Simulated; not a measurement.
Computed results, one entry a study.

```
! title: Polarisability and absorbance of two-dimensional H2PtO2 (model structure)
! method: DFT, PBE, plane-wave PAW, default files, scalar-relativistic, independent-particle optical response without local fields (and 2 further levels or steps)
! program: unnamed code
! settings of one run: response mesh 16×16×1, line width 0.05 eV, carrier damping 0.1 eV, cutoff 420 eV, Fermi-Dirac occupations, smearing width 0.05 eV, geometry relaxed
! cost: 3 runs, 40 s in all on 4 threads of AMD EPYC 9R45, shared host (the runs of this entry)
! notes: Values taken over the cell’s volume include its vacuum. The program’s warnings: optics band completion and optics on partly filled bands. The Fermi-Dirac width of 0.05 eV acts as an electron temperature of 580 K in the carriers’ term. The carriers’ damping of 0.1 eV is typed, not computed; it shapes the response at the lowest energies. The run has no spin polarisation; magnetic order or correlation, untested here, could change the spectrum. Spin-orbit coupling is left out although heavy atoms are present.
! gap on the path: 0 eV
! strongest absorbance peak: 5.96 eV
! peak absorbance: 7.80 %
CELL_PARAMETERS angstrom
3.61769 -0.17481 0.00000
1.63519 3.23178 0.00000
0.00000 0.00000 18.48000
ATOMIC_POSITIONS crystal
Pt 0.33173 0.33173 0.50000
O 0.64658 0.64658 0.45857
O 0.01687 0.01687 0.54143
H 0.64666 0.64666 0.40579
H 0.01679 0.01679 0.59421
```

[Logs are printed without paths, hosts, clocks, repeated set-up lines and the standing remarks that a program may print on its own settings, such as how far it seeks lower states.]

[Hosts, paths, dates, database ids (printed as entryN), source tags and the programs' standing remarks are cut or masked in the printed files.]
